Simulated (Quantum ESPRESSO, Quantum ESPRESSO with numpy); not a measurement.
# Strain and the band edges of CeO2, part 3 of 3

What does a small strain do to the gap and valleys of CeO2? The cell was relaxed beforehand at this level; its volume lies 3.5 % over that of the starting entry.

Quantum ESPRESSO 7.5; DFT PBE, scalar-relativistic, plane waves, SSSP efficiency pseudopotentials.

So far. Step 10 (Ground state of the strained cell: along z, -1 %): The run ends at a pressure of 1.76 GPa.

### 15. Strained cell: shear along [111], -1 %

Contents of bands.in:

```
&CONTROL
  verbosity = 'high'
  calculation   = 'bands'
  prefix        = 'x'
  outdir        = './tmp'
  pseudo_dir    = './pseudo'
/
&SYSTEM
  nbnd = 18
  ibrav       = 0
  nat         = 3
  ntyp        = 2
  ecutwfc     = 60.0
  ecutrho     = 480.0
  occupations = 'fixed'
/
&ELECTRONS
  diago_full_acc = .true.
  diago_thr_init = 1.0d-9
  conv_thr         = 1.0d-10
  mixing_beta      = 0.7
  electron_maxstep = 100
/
ATOMIC_SPECIES
 Ce    140.1160  Ce.upf
 O      15.9990  O.upf
CELL_PARAMETERS angstrom
    -0.054689188    2.707114825    2.707114825
     2.707114825   -0.054689188    2.707114825
     2.707114825    2.707114825   -0.054689188
ATOMIC_POSITIONS crystal
 Ce     0.000000000   0.000000000   0.000000000
 O      0.250491292   0.250491292   0.250491292
 O      0.749508708   0.749508708   0.749508708
K_POINTS crystal
 13
   0.000000000  0.500000000  0.000000000 1
   0.500000000  0.000000000  0.000000000 1
   0.000000000  0.000000000  0.500000000 1
   0.500000000  0.500000000  0.500000000 1
   0.000000000  0.500000000  0.500000000 1
   0.500000000  0.000000000  0.500000000 1
   0.500000000  0.500000000  0.000000000 1
   0.000000000 -0.267929099  0.267929099 1
  -0.267929099  0.000000000  0.267929099 1
  -0.267929099  0.267929099  0.000000000 1
  -0.267929099  0.464141802 -0.267929099 1
  -0.267929099 -0.267929099  0.464141802 1
   0.464141802 -0.267929099 -0.267929099 1
```

Launch:

```sh
> OMP_NUM_THREADS=1 mpirun -n 4 pw.x -nk 4 -in bands.in > bands.out
```

The log of the run:

```text
[banner, memory and clock lines left out]
Program PWSCF v.7.5

     file Ce.upf: wavefunction(s)  6S 0P 5D 0D 4F 0F renormalized
     file O.upf: wavefunction(s)  2P renormalized

     Atomic positions and unit cell read from directory:
     ./tmp/x.save/

     Message from routine setup:
     using ibrav=0 with symmetry is DISCOURAGED, use correct ibrav instead

     G-vector sticks info

     bravais-lattice index     =            0
     lattice parameter (alat)  =       7.2354  a.u.
     unit-cell volume          =     275.8734 (a.u.)^3
[...]
-21.8480  -7.7938  -5.6038  -4.4209  -4.3883  -1.8505   7.6162   7.6192
[...]
13.1001  13.1257

          k = 0.3501 0.3501-0.3431 (  2172 PWs)   bands (ev):

[...]
13.1001  13.1257

          k = 0.3572 0.3572 0.3572 (  2144 PWs)   bands (ev):

[...]
13.0653  13.0653

     [... levels at further points cut ...]
          k =-0.6937 0.3212 0.3212 (  2170 PWs)   bands (ev):

   -21.8220  -7.4483  -6.7926  -4.4520  -2.9949  -2.5750   7.9803   8.1932
     8.5014   9.1475   9.2594  10.4716  12.4180  12.5385  12.6562  12.7029
    12.7401  12.8138

     XML data file, pseudopotentials, collected wavefunctions
```

It took 4.7 s on 4 MPI ranks of Arm Neoverse V1, shared host; peak memory 0.32 GiB; 19 s of CPU time.

From the highest filled level of the list; bands 1 to 12 are filled. Levels at the listed points:

```tsv
k1	k2	k3	band 10 (eV)	band 11 (eV)	band 12 (eV)	band 13 (eV)	band 14 (eV)	band 15 (eV)
0	0.5	0	-1.185	-0.8652	-0.7095	1.849	2.018	2.018
0.5	0	0	-1.185	-0.8652	-0.7095	1.849	2.018	2.018
0	0	0.5	-1.185	-0.8652	-0.7095	1.849	2.018	2.018
0.5	0.5	0.5	-1.109	-0.7386	-0.7386	1.869	2.034	2.034
0	0.5	0.5	-0.8322	-0.6582	-0.567	1.891	1.978	1.982
0.5	0	0.5	-0.8322	-0.6582	-0.567	1.891	1.978	1.982
0.5	0.5	0	-0.8322	-0.6582	-0.567	1.891	1.978	1.982
0	-0.2679	0.2679	-1.281	-1.237	-0.0059	1.931	2.072	2.152
-0.2679	0	0.2679	-1.281	-1.237	-0.0059	1.931	2.072	2.152
-0.2679	0.2679	0	-1.281	-1.237	-0.0059	1.932	2.072	2.152
-0.2679	0.4641	-0.2679	-1.324	-1.212	0	1.946	2.067	2.185
-0.2679	-0.2679	0.4641	-1.324	-1.212	0	1.946	2.067	2.185
0.4641	-0.2679	-0.2679	-1.324	-1.212	0	1.946	2.067	2.185
```

### 16. Deformation potentials

Levels of different cells share no zero. Differences between bands need none; single edges are taken against the potential at the nuclei and a deep semicore band.

This step: DFT PBE, scalar-relativistic, plane waves, SSSP efficiency pseudopotentials (Quantum ESPRESSO with numpy post-processing).

This step gave:

- bulk modulus: 174.5 GPa
- conduction volume potential: -2.322 eV, from the electrostatic potential at the nuclei
- valence volume potential: 0.484 eV, from the electrostatic potential at the nuclei
- C11: 330.4 GPa
- C12: 95.9 GPa
- C44: 49.2 GPa
- Ξu of the L valleys: -0.762 eV, Herring-Vogt Xi_u of that conduction valley
- Ξu of the X valleys: 0.849 eV, Herring-Vogt Xi_u of that conduction valley
- effective acoustic potentials: 2.39 eV, electrons, as the scattering model takes them: the volume part, with a shear part where a uniaxial potential or b and d were obtained; below cubic symmetry the r.m.s. over the strain directions that were run, each counted once
- volume deformation potential of the gap: -2.805 eV, dE_gap/dlnV
- pressure coefficient of the gap: 16.1 meV/GPa

Central differences at +-0.01; hydro per unit volume strain; trig: xy = yz = xz; mean over a degenerate set; potential at the nuclei: smooth potential under a Gaussian of 0.2 Å, mean over atoms; neither reference gives absolute potentials. Deformation, by row:

```tsv
strain	band	point	kx (Å⁻¹)	ky (Å⁻¹)	kz (Å⁻¹)	dE/d(strain), from the electrostatic potential at the nuclei (eV)	the same from the deepest semicore band (eV)	lowest branch less the mean (eV)	highest branch less the mean (eV)
hydro	conduction	L	0.574	-0.574	0.574	-2.322	-	-	-
hydro	conduction	X	-1.149	0	0	-2.356	-	-	-
hydro	valence	Γ-K 0.71	0	0.616	-0.616	0.484	-	-	-
zz	conduction	L	0.574	-0.574	0.574	-2.318	-	-	-
zz	conduction	X	-1.149	0	0	-2.635	-	-	-
zz	conduction	X	0	0	-1.149	-1.787	-	-	-
zz	valence	Γ-K 0.71	0	0.616	-0.616	1.209	-	-	-
zz	valence	Γ-K 0.71	0.616	-0.616	0	-0.974	-	-	-
trig	conduction	L	0.574	-0.574	0.574	0.506	0.5	-	-
trig	conduction	L	0.574	0.574	-0.574	0.507	0.5	-	-
trig	conduction	L	-0.574	-0.574	-0.574	-1.524	-1.531	-	-
trig	conduction	X	-1.149	0	0	0.031	0.024	-	-
trig	valence	Γ-K 0.71	0	0.616	-0.616	0.09	0.083	-	-
trig	valence	Γ-K 0.71	-0.616	0	-0.616	-0.109	-0.116	-	-
```

One per cent more volume, by uniform scaling, moves the gap of 1.85 eV by -28 meV.

### 17. Outcome

```
bulk modulus                            : 174.5 GPa
conduction volume potential             : -2.322 eV, from the electrostatic potential at the nuclei
valence volume potential                : 0.484 eV, from the electrostatic potential at the nuclei
C11                                     : 330.4 GPa
C12                                     : 95.9 GPa
C44                                     : 49.2 GPa
Ξu of the L valleys                     : -0.762 eV, Herring-Vogt Xi_u of that conduction valley
Ξu of the X valleys                     : 0.849 eV, Herring-Vogt Xi_u of that conduction valley
effective acoustic potentials           : 2.39 eV, electrons, as the scattering model takes them: the volume part, with a shear part where a uniaxial potential or b and d were obtained; below cubic symmetry the r.m.s. over the strain directions that were run, each counted once
volume deformation potential of the gap : -2.805 eV, dE_gap/dlnV
pressure coefficient of the gap         : 16.1 meV/GPa
```

What this shows: The gap changes by -2.81 eV per unit of uniform volume strain, and by 16 meV per GPa of hydrostatic pressure. Uniform shrinking of the cell opens the gap. Differences between bands need no reference. Shifts of a single edge depend on the reference, and neither one used here is absolute. Spin–orbit coupling is left out, which can shift and split bands of the heavier elements. The run has no spin, although the cell holds d or f elements that can carry moments.

Comparison with the measured values:

| quantity | measured | PBE, Quantum ESPRESSO |
| --- | --- | --- |
| band gap (least gap) (eV) | 3.23 | 1.85 (-1.38 eV) |

Measured values from pmc:10646950 (2023).

Verdict: The band gap is off by -1.38 eV. Local and semilocal functionals usually give gaps below the measured ones. An optical gap can lie under the band gap by the exciton's binding. Spin-orbit coupling, left out here, can change the gap with such heavy elements. Zero-point and thermal motion shift the measured gap.

[Launcher and loader lines and one remark on files are left out of these logs.]

[Logs are printed without paths, hosts, clocks, repeated set-up lines and the standing remarks that a program may print on its own settings, such as how far it seeks lower states.]

[Hosts, paths, dates, database ids (printed as entryN), source tags and the programs' standing remarks are cut or masked in the printed files.]
